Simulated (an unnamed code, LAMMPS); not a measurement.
**Free surface of ionic liquid Pyr13+ acetate at 300 K (136 atoms): cost and accuracy of settings**

Aim: see how far forces, energy and gap of free surface of ionic liquid Pyr13+ acetate at 300 K (136 atoms) move when the settings change, and what each change costs.

Method: Kohn-Sham DFT, PBE+D3(BJ), PAW (set soft_2), plane waves, in the unnamed code.

## 1. Starting point

The cell holds 136 atoms: 40 C, 4 N, 84 H and 8 O. Cell: a = 10.527 Å, b = 10.527 Å, c = 23.147 Å, α = 90.0°, β = 90.0°, γ = 90.0°. 4 Pyr13+, 4 acetate placed at random, at 1.01 g/cm³, as a film with 12 Å of vacuum; overlaps pushed apart, then 10 ps at 340 K with MMFF94 bonds, angles, torsions, charges and radii (Halgren, J. Comput. Chem. 17, 490 (1996)) in harmonic and 12-6 forms; charges of ions scaled by 0.8. Snapshot after 30 ps at 300 K and fixed volume. Vacuum lies along c.

Before any run, some limits are plain. The network of contacts between molecules at the start is that of the classical potential that made the cell, and needn't be the one that DFT or experiment would give. Sampling is at Γ alone, for a cell whose shortest periodic width is 11 Å.

## 2. How the cell was made

A classical potential supplies the starting structure, since it reaches far longer times than DFT.

This step: classical MD, MMFF94 bonds, angles, torsions, charges and radii (Halgren, J. Comput. Chem. 17, 490 (1996)) in harmonic and 12-6 forms; charges of ions scaled by 0.8 (LAMMPS 22 Jul 2025 - Update 4).

in.lmp

```
# free surface of ionic liquid Pyr13+ acetate
units real
atom_style full
boundary p p p
bond_style harmonic
angle_style harmonic
dihedral_style opls
improper_style harmonic
special_bonds lj 0 0 0.5 coul 0 0 0.75
read_data data.lmp
neigh_modify delay 0 every 1 check yes one 4000
comm_modify cutoff 12.0
timestep 0.5
thermo_style custom step time temp pe press density
thermo_modify norm yes
# push overlapping molecules apart
pair_style soft 2.6
pair_coeff * * 0.0
variable a equal ramp(1,60)
fix ad all adapt 1 pair soft a * * v_a
velocity all create 340 536888 mom yes dist gaussian
fix lim all nve/limit 0.03
fix lan all langevin 340 340 50 536889 zero yes
thermo 1000
run 3000 post no
unfix ad
pair_style lj/cut/coul/long 9.0
pair_modify mix arithmetic
pair_coeff 1 1 0.0678 3.3680   # C
pair_coeff 2 2 0.0721 3.3270   # N
pair_coeff 3 3 0.0216 2.5400   # H
pair_coeff 4 4 0.0678 3.4070   # C
pair_coeff 5 5 0.0763 3.0960   # O
kspace_style pppm 1.0e-4
# [... 17 lines left out ...]
compute msd all msd com yes
thermo 7500
fix md all nvt temp 300 300 100
run 30000 post no
print "== T300: mean square displacement over the hold $(c_msd[4]:%.2f) A^2"
unfix md
uncompute msd
write_dump all custom T300.dump id type xs ys zs modify sort id
```

The run is started by

```
$ lmp -in in.lmp -log none -nocite
```

Numbers of over 12 decimals in the logs are rounded to 6 here.

The program printed:

```text
LAMMPS (22 Jul 2025 - Update 4)
Reading data file ...
  orthogonal box = (0 0 0) to (10.52695 10.52695 23.14739)
  136 atoms
  orthogonal box = (0 0 0) to (10.52695 10.52695 23.14739)
  132 bonds
  252 angles
  348 dihedrals
  4 impropers
   Step          Time           Temp          PotEng         Press         Density
         0   0              340            0.40077221    -6482.8635      0.48495368
      1000   500            304.33414      1.6572143      8160.2281      0.48495368
      2000   1000           335.35719      1.5425212      7193.7551      0.48495368
      3000   1500           313.46202      1.6789956     -156.67481      0.48495368
WARNING: Bond/angle/dihedral extent > half of periodic box length
PPPM initialization ...
  G vector (1/distance) = 0.26760684
  grid = 5 5 9
  estimated relative force accuracy = 5.54891e-05
WARNING: Bond/angle/dihedral extent > half of periodic box length
   Step          Time           Temp          PotEng         Press         Density
      3000   1500           313.46202     -0.18540193    -16100.925      0.48495368
      3100   1550           313.46202     -1.7482714      1465.6925      0.48495368
[... 9 lines left out ...]
   Step          Time           Temp          PotEng         Press         Density
         0   0              340           -1.974273       1588.6208      0.48495368
      1000   500            291.95893     -1.1731397      1880.895       0.48495368
      2000   1000           360.13638     -1.006943      -1157.8479      0.48495368
   Step          Time           Temp          PotEng         Press         Density
      2000   1000           360.13638     -1.006943      -1157.8479      0.48495368
[... 5 lines left out ...]
WARNING: Bond/angle/dihedral extent > half of periodic box length
WARNING: Bond/angle/dihedral extent > half of periodic box length
   Step          Time           Temp          PotEng         Press         Density
[... 4 lines left out ...]
   Step          Time           Temp          PotEng         Press         Density
[... 2 lines left out ...]
     30000   29000          316.03898     -1.3696609     -4827.3144      0.48495368
     37500   36500          311.0249      -1.392107      -1008.2261      0.48495368
     45000   44000          320.32427     -1.301216       2022.9124      0.48495368
     47000   46000          295.53825     -1.3796978     -744.46681      0.48495368
== T300: mean square displacement over the hold 7.73 A^2
```

The input also reads data.lmp (atoms, bonds and types; not printed here).

## 3. Plane-wave single point

This run is the reference for what follows, at a cutoff of 420 eV.

input.yaml

```yaml
crystal:
  lattice:
    - [10.52695, 0.0, 0.0]
    - [0.0, 10.52695, 0.0]
    - [0.0, 0.0, 23.14739]
  atoms:
    - { symbol: C, position: [0.49821, 0.64974, 0.69733] }
    - { symbol: C, position: [0.41197, 0.62486, 0.6455] }
    - { symbol: C, position: [0.36549, 0.48408, 0.64396] }
    - { symbol: "N", position: [0.28298, 0.45559, 0.59422] }
    - { symbol: C, position: [0.23775, 0.31576, 0.60384] }
    - { symbol: C, position: [0.35833, 0.46149, 0.539] }
    - { symbol: C, position: [0.26464, 0.50892, 0.49461] }
    - { symbol: C, position: [0.19315, 0.60812, 0.52779] }
    - { symbol: C, position: [0.16863, 0.53489, 0.5831] }
    - { symbol: H, position: [0.51034, 0.75172, 0.70477] }
    - { symbol: H, position: [0.45698, 0.59709, 0.73394] }
    - { symbol: H, position: [0.58967, 0.60662, 0.68894] }
    - { symbol: H, position: [0.45787, 0.6553, 0.60611] }
    - { symbol: H, position: [0.32667, 0.68369, 0.65204] }
    - { symbol: H, position: [0.30947, 0.45484, 0.68357] }
    - { symbol: H, position: [0.44863, 0.4215, 0.6438] }
    - { symbol: H, position: [0.17413, 0.29841, 0.56746] }
    - { symbol: H, position: [0.31926, 0.25058, 0.60604] }
    - { symbol: H, position: [0.19089, 0.31843, 0.64343] }
    - { symbol: H, position: [0.398, 0.3697, 0.53061] }
    - { symbol: H, position: [0.42803, 0.53461, 0.53856] }
    - { symbol: H, position: [0.20666, 0.42946, 0.48038] }
    - { symbol: H, position: [0.3162, 0.54758, 0.45771] }
    - { symbol: H, position: [0.11192, 0.64407, 0.50555] }
    - { symbol: H, position: [0.25017, 0.69507, 0.53807] }
    - { symbol: H, position: [0.08343, 0.47488, 0.58195] }
    - { symbol: H, position: [0.15326, 0.5987, 0.62057] }
    - { symbol: C, position: [0.47246, 0.30386, 0.39617] }
    - { symbol: C, position: [0.53672, 0.43347, 0.39113] }
    - { symbol: C, position: [0.61638, 0.43521, 0.33832] }
    - { symbol: "N", position: [0.70126, 0.54942, 0.33877] }
    - { symbol: C, position: [0.78722, 0.55472, 0.38898] }
    [... 98 atom lines left out ...]
    - { symbol: C, position: [0.60068, 0.03056, 0.33146] }
    - { symbol: O, position: [0.69299, 0.00574, 0.364] }
    - { symbol: O, position: [0.48262, 0.00881, 0.34524] }
    - { symbol: H, position: [0.71871, 0.04309, 0.26388] }
    - { symbol: H, position: [0.6381, 0.18576, 0.2775] }
    - { symbol: H, position: [0.55972, 0.05726, 0.23994] }
kpoints:
  mp_grid: { grid: [1, 1, 1] }
hamiltonian:
  xc: pbe
  dispersion: d3bj
scf:
  occupations: { method: fixed }
output:
  forces: true
  populations: true
  dos:
    method: { smearing: { sigma: 0.08 } }
    de: 0.1
    projected: { site_lists: { C: [C], H: [H], "N": ["N"], O: [O] } }
  eigenvalues: true
  write_density: true
  write_potential: true
  volumetric_format: npy
  elf: true
```

The run is started by

```
$ dft run input.yaml --threads 4 --pin off --max-ram 15872MiB --backend cpu --events-out ev --progress --plain --runs-dir out
```

The program printed:

```text
Engine: dft, x86_64-unknown-linux-gnu
Pseudopotentials: kind: paw
Pseudopotential: C, paw, valence charge 4, recommended cutoff 420 eV (normal), C.paw
Pseudopotential: N, paw, valence charge 5, recommended cutoff 420 eV (normal), N.paw
Pseudopotential: H, paw, valence charge 1, recommended cutoff 420 eV (normal), H.paw
Pseudopotential: O, paw, valence charge 6, recommended cutoff 420 eV (normal), O.paw
[... 5 lines on functional and potentials left out ...]
Crystal: 136 atoms, lattice volume = 2565.117 Å³
Basis set: ecut = 420 eV, 50193 PW (Γ), exchange–correlation on 144×144×320 points (8 copies of the dense FFT grid, shifted against one another)
Bands: 292, of which v1, the nominal top of the filled ones, is band 156 counted from 1 (155 counted from 0)
Symmetry: 1 space group operations
Space group: P1 (ITA 1), of the structure as read, at distance tolerance 1.4e-4 Å
k-points: 1
[... 9 lines on functional and potentials left out ...]
Initial density: superposition of atomic densities (neutral atoms: chi_scale 0, normalization atom), corrected by the library's trained network
Initial wavefunctions: pseudopotential atomic-orbital guess
Functional: x = pbe(κ = 0.804, μ = 0.219515), c = pbe(β = 0.066725)
SCF iter   1: F=—  HF=-17460.139295 eV  |F-HF|=—  |Δ(HF+E_count)|=         —  Δρ=5.26e-3  dr2=1.52e0  ethr=1.77e-3  ⟨swp⟩=5.0  Hψ=1031  notcnv=0  defer=134
preconditioner: auto → Resta (q_TF=auto, 1.920 Å⁻¹)  ε∞=1.8  [insulator: Δε(μ)=3.506 eV  Ē_g=14.272 eV  n_scr=322 (ndim 8)  ℏωp=12.6 eV  f_vac=0.539  ε∞_Penn≈1.8  vacuum switching on, ρ_ref=1.5e-2 e/Å³]
SCF iter   2: F=—  HF=-17459.673400 eV  |F-HF|=—  |Δ(HF+E_count)|=   4.66e-1  Δρ=3.17e-3  dr2=2.30e-1  ethr=4.88e-4  ⟨swp⟩=2.0  Hψ=494  notcnv=0  defer=132
SCF iter   3: F=—  HF=-17459.631109 eV  |F-HF|=—  |Δ(HF+E_count)|=   4.23e-2  Δρ=1.35e-3  dr2=6.55e-2  ethr=7.39e-5  ⟨swp⟩=2.0  Hψ=490  notcnv=0  defer=134
SCF iter   4: F=—  HF=-17459.622400 eV  |F-HF|=—  |Δ(HF+E_count)|=   8.71e-3  Δρ=8.72e-4  dr2=1.86e-2  ethr=2.10e-5  ⟨swp⟩=3.0  Hψ=321  notcnv=0  defer=134
SCF iter   5: F=—  HF=-17459.620009 eV  |F-HF|=—  |Δ(HF+E_count)|=   2.39e-3  Δρ=3.20e-4  dr2=2.22e-3  ethr=5.95e-6  ⟨swp⟩=3.0  Hψ=491  notcnv=0  defer=134
SCF iter   6: F=—  HF=-17459.619764 eV  |F-HF|=—  |Δ(HF+E_count)|=   2.45e-4  Δρ=9.20e-5  dr2=1.26e-4  ethr=7.12e-7  ⟨swp⟩=2.0  Hψ=316  notcnv=0  defer=134
SCF iter   7: F=—  HF=-17459.619848 eV  |F-HF|=—  |Δ(HF+E_count)|=   8.45e-5  Δρ=2.62e-5  dr2=1.16e-5  ethr=4.04e-8  ⟨swp⟩=3.0  Hψ=318  notcnv=0  defer=134
SCF iter   8: F=—  HF=-17459.620638 eV  |F-HF|=—  |Δ(HF+E_count)|=   7.90e-4  Δρ=1.43e-5  dr2=4.58e-6  ethr=3.73e-9  ⟨swp⟩=3.0  Hψ=326  notcnv=0  defer=130
SCF iter   9: F=—  HF=-17459.620638 eV  |F-HF|=—  |Δ(HF+E_count)|=   1.90e-7  Δρ=3.80e-6  dr2=2.52e-7  ethr=1.47e-9  ⟨swp⟩=3.0  Hψ=321  notcnv=0  defer=130
SCF iter  10: F=-17459.620638 eV  HF=-17459.620638 eV  |F-HF|=1.50e-8  |Δ(HF+E_count)|=   1.37e-7  Δρ=1.30e-6  dr2=2.96e-8  ethr=3.21e-11  ⟨swp⟩=29.0  Hψ=3239  notcnv=0
SCF 1 converged in 10 iterations: F = -17459.620638 eV  dr2 = 2.96e-8
  greatest PAW one-centre occupation: 0.872 electrons in one spin orbital (limit 2), on the O atom at site 118 (counted from 0), in its partial waves of l = 0
WARN: The output density's exchange-correlation potential varies sharply where the density is thin. Do not read a vacuum level from v_tot or v_xc, or from such a field of the output density. On a cell that repeats whose density bears no net charge and no dipole along the vacuum's axis use v_es (v_loc + v_h of the components); [...]
SCF converged after 10 iterations
Free energy (F): -17459.620638 eV
Harris-Foulkes:  -17459.620638 eV  (|F-HF|=1.50e-8)
Internal energy: -17459.620638 eV  (E = F + TS)
E sigma→0 (E₀):  -17459.620638 eV
Fermi energy:    -1.561593 eV
--- Per-component energies (eV) ---
  E_band       = -3109.256655
  E_kinetic    = 6762.501814
  E_local      = -97298.769446  (includes V_loc(G=0)·N_el)
  E_nonlocal   = 1796.998258
  E_hartree    = 45373.383224
  E_xc         = -3514.605006
  E_vxc        = -4419.300483  (∫ρ·V_xc dr)
  E_paw        = -5798.290229  (= ΣΔE_a)
  E_vpaw       = -697.365767  (= ΣTr[D̂ρ^β])
  E_aug_tail   = -0.095896  (compensation charges beyond the density's cutoff)
  E_ewald      = 35224.962140
  E_disp       = -5.705497  (pairwise vdW)
  E_smearing   = -0.000000  (= −TS)
  E_closure    = -0.000000  (closes the sum)
  Σ components = -17459.620638   (vs F -17459.620638, Δ=0.00e0)
--- Forces (eV/Å), atoms counted from 1 ---
  atom   1  C     -0.30584146    -0.81365298    -0.32609406
  atom   2  C     -1.23182158    -0.33007952     1.02462193
  atom   3  C      0.30297668     1.29299945     1.36060179
  atom   4  N      0.72406857    -2.12783742    -0.43214488
  atom   5  C      1.09752210     1.01299898    -2.00216923
  atom   6  C     -0.86941194     0.12086410    -0.91991471
  atom   7  C      0.68187998    -0.32045316    -0.69207815
  atom   8  C      0.59801759     0.30292566     0.71624990
  atom   9  C     -1.34358128     1.65481872     1.58563447
  atom  10  H     -0.09525340    -0.08282144     0.27751858
  atom  11  H      0.12162327     0.57656719     0.32090068
  atom  12  H      0.64208385    -0.06674762    -0.04519285
  atom  13  H      0.23185939    -0.16390733    -0.51873863
  atom  14  H     -0.00653459     0.12899187    -0.25409779
[...]
atom 135  H     -0.02808025    -0.64904068    -0.42421475
  atom 136  H     -0.37364858    -0.07469284    -0.31444943
  max |Σ_I F_I| component: 5.33e-5 eV/Å
--- Band table (eV) ---
  k-point 0: bands = ["-23.6548", "-23.5183", "-23.3083", "-22.8691", [... 276 levels ...], "6.9847", "7.0803", "7.1023", "7.1365", "7.1688", "7.2146", "7.2194", "7.2722", "7.3002", "7.3156", "7.3339", "7.4274"]
--- Löwdin populations: 136 sites ---
  site symbol       q [e]
     0      C      4.4590
     1      C      4.2699
     2      C      4.1753
[...]
135      H      0.7875
  spilling = 0.013845 (of n_electrons = 312.000000)
```

The job ended after 17 s (4 threads of Intel Xeon Platinum 8488C (Sapphire Rapids), shared host; peak memory 2.6 GiB; 62 s of CPU time).

In the SCF lines HF is the Harris–Foulkes energy and dr2 the Hartree energy of the density residual, in eV; the loop may stop once dr2 is under the threshold and the program's other checks hold. Hψ counts applications of the Hamiltonian.

The program notes that the exchange-correlation potential is rough where the density is thin.

Read from the output:

```
free energy                                      : -17459.6206 eV
free energy per atom                             : -128.3796 eV/atom
SCF cycles                                       : 10
r.m.s. force component                           : 0.8593 eV/Å
longest force                                    : 5.025 eV/Å
Fermi energy                                     : -1.562 eV
gap (highest filled to lowest empty level) : 2.772 eV
potential in mid-vacuum, over the Fermi level    : 3.956 eV
potential 4.5 Å over the upper face              : 3.958 eV
potential 4.5 Å under the lower face             : 3.954 eV
spilling of the projection                       : 0.01384
```

The r.m.s. force component of 0.86 eV/Å sets the scale for the differences below.

## 4. Functional revPBE+D3(BJ)

This functional strengthens the gradient correction of exchange, which tends to weaken binding against PBE. Besides, the parameters of the dispersion term change with the functional.

This step: Kohn-Sham DFT, revPBE+D3(BJ), PAW (set soft_2), plane waves (unnamed code).

input.yaml, the sections that differ from step 3:

```yaml
hamiltonian:
  xc: revpbe
  dispersion: d3bj
output:
  forces: true
  populations: true
  dos:
    method: { smearing: { sigma: 0.15 } }
    de: 0.1
    projected: { site_lists: { C: [C], H: [H], "N": ["N"], O: [O] } }
  eigenvalues: true
# crystal, kpoints, scf: as in step 3
```

The program printed:

```text
[...]
Crystal: 136 atoms, lattice volume = 2565.117 Å³
Basis set: ecut = 420 eV, 50193 PW (Γ), exchange–correlation on 144×144×320 points (8 copies of the dense FFT grid, shifted against one another)
Bands: 292, of which v1, the nominal top of the filled ones, is band 156 counted from 1 (155 counted from 0)
Symmetry: 1 space group operations
[...]
k-points: 1
[...]
SCF iter   1: F=—  HF=-17528.028524 eV  |F-HF|=—  |Δ(HF+E_count)|=         —  Δρ=6.19e-3  dr2=1.81e0  ethr=1.77e-3  ⟨swp⟩=4.0  Hψ=1019  notcnv=0  defer=134
[...]
SCF iter   9: F=—  HF=-17527.458898 eV  |F-HF|=—  |Δ(HF+E_count)|=   1.43e-7  Δρ=4.21e-6  dr2=2.93e-7  ethr=1.69e-9  ⟨swp⟩=3.0  Hψ=324  notcnv=0  defer=130
SCF iter  10: F=-17527.458898 eV  HF=-17527.458898 eV  |F-HF|=3.55e-8  |Δ(HF+E_count)|=   2.97e-7  Δρ=1.57e-6  dr2=4.55e-8  ethr=3.21e-11  ⟨swp⟩=23.0  Hψ=2613  notcnv=0
SCF 1 converged in 10 iterations: F = -17527.458898 eV  dr2 = 4.55e-8
[...]
SCF converged after 10 iterations
Free energy (F): -17527.458898 eV
[...]
Internal energy: -17527.458898 eV  (E = F + TS)
E sigma→0 (E₀):  -17527.458898 eV
Fermi energy:    -1.423230 eV
[...]
Σ components = -17527.458898   (vs F -17527.458898, Δ=0.00e0)
--- Forces (eV/Å), atoms counted from 1 ---
  atom   1  C     -0.21208663    -0.79550497    -0.22683976
  atom   2  C     -1.27826160    -0.21436575     0.90046557
  atom   3  C      0.37616051     1.19593829     1.48463651
  atom   4  N      0.72865283    -2.12070872    -0.43203669
[...]
atom 136  H     -0.37801836    -0.08001240    -0.33134852
  max |Σ_I F_I| component: 1.00e-4 eV/Å
--- Band table (eV) ---
[...]
--- Löwdin populations: 136 sites ---
  site symbol       q [e]
     0      C      4.4481
     1      C      4.2636
     2      C      4.1676
[...]
135      H      0.7907
  spilling = 0.014352 (of n_electrons = 312.000000)
```

The job ended after 15 s (4 threads; peak memory 2.6 GiB; 58 s of CPU time).

Forces differ from the reference by 64 meV/Å r.m.s., 7.5 % of their size; the gap by -0.020 eV.

## 5. Functional LDA (no dispersion)

LDA has no gradient correction and tends to overbind. Besides, the dispersion term is dropped.

This step: Kohn-Sham DFT, LDA, PAW (set soft_2), plane waves (unnamed code).

Changes to input.yaml since step 4:

```diff
@@ -10,4 +10,3 @@
 hamiltonian:
-  xc: revpbe
-  dispersion: d3bj
+  xc: lda
 scf:
@@ -18,3 +17,3 @@
   dos:
-    method: { smearing: { sigma: 0.15 } }
+    method: { smearing: { sigma: 0.1 } }
     de: 0.1
```

The program printed:

```text
[...]
Crystal: 136 atoms, lattice volume = 2565.117 Å³
Basis set: ecut = 420 eV, 50193 PW (Γ)
Bands: 292, of which v1, the nominal top of the filled ones, is band 156 counted from 1 (155 counted from 0)
Symmetry: 1 space group operations
[...]
k-points: 1
[...]
SCF iter   1: F=—  HF=-16970.748439 eV  |F-HF|=—  |Δ(HF+E_count)|=         —  Δρ=6.84e-3  dr2=1.50e0  ethr=1.77e-3  ⟨swp⟩=5.0  Hψ=1025  notcnv=0  defer=134
[...]
SCF iter   9: F=—  HF=-16970.172800 eV  |F-HF|=—  |Δ(HF+E_count)|=   1.30e-7  Δρ=4.54e-6  dr2=4.30e-7  ethr=1.53e-9  ⟨swp⟩=3.0  Hψ=316  notcnv=0  defer=133
SCF iter  10: F=-16970.172800 eV  HF=-16970.172800 eV  |F-HF|=1.77e-8  |Δ(HF+E_count)|=   6.92e-8  Δρ=1.44e-6  dr2=3.82e-8  ethr=3.21e-11  ⟨swp⟩=28.0  Hψ=2542  notcnv=0
SCF 1 converged in 10 iterations: F = -16970.172800 eV  dr2 = 3.82e-8
[...]
SCF converged after 10 iterations
Free energy (F): -16970.172800 eV
[...]
Internal energy: -16970.172800 eV  (E = F + TS)
E sigma→0 (E₀):  -16970.172800 eV
Fermi energy:    -1.856325 eV
[...]
Σ components = -16970.172800   (vs F -16970.172800, Δ=0.00e0)
--- Forces (eV/Å), atoms counted from 1 ---
  atom   1  C     -0.66815949    -0.88017459    -0.72850583
  atom   2  C     -1.10467303    -0.80574269     1.38504506
  atom   3  C     -0.00089506     1.67486538     0.79458339
  atom   4  N      0.71070457    -2.10424922    -0.47606077
[...]
atom 136  H     -0.44941332    -0.09969573    -0.34100891
  max |Σ_I F_I| component: 3.10e-4 eV/Å
--- Band table (eV) ---
[...]
--- Löwdin populations: 136 sites ---
  site symbol       q [e]
     0      C      4.4953
     1      C      4.2925
     2      C      4.2015
[...]
135      H      0.7778
  spilling = 0.012537 (of n_electrons = 312.000000)
```

Elapsed: 14 s, on 4 threads; peak memory 2.4 GiB; 54 s of CPU time.

Keys that differ from the reference: hamiltonian.dispersion removed and hamiltonian.xc = "lda".

Forces differ from the reference by 252 meV/Å r.m.s., 29 % of their size; the gap by +0.021 eV.

(Part 1 of 3 ends here.)

[Logs are printed without paths, hosts, clocks, repeated set-up lines and the standing remarks that a program may print on its own settings, such as how far it seeks lower states.]

[Hosts, paths, dates, database ids (printed as entryN), source tags and the programs' standing remarks are cut or masked in the printed files.]

[The MMFF94 radii named for the starting cell were scaled by 0.96; in molecules described by MMFF94, hydrogen bound to N, O or S took a small fixed 12-6 site in their place.]
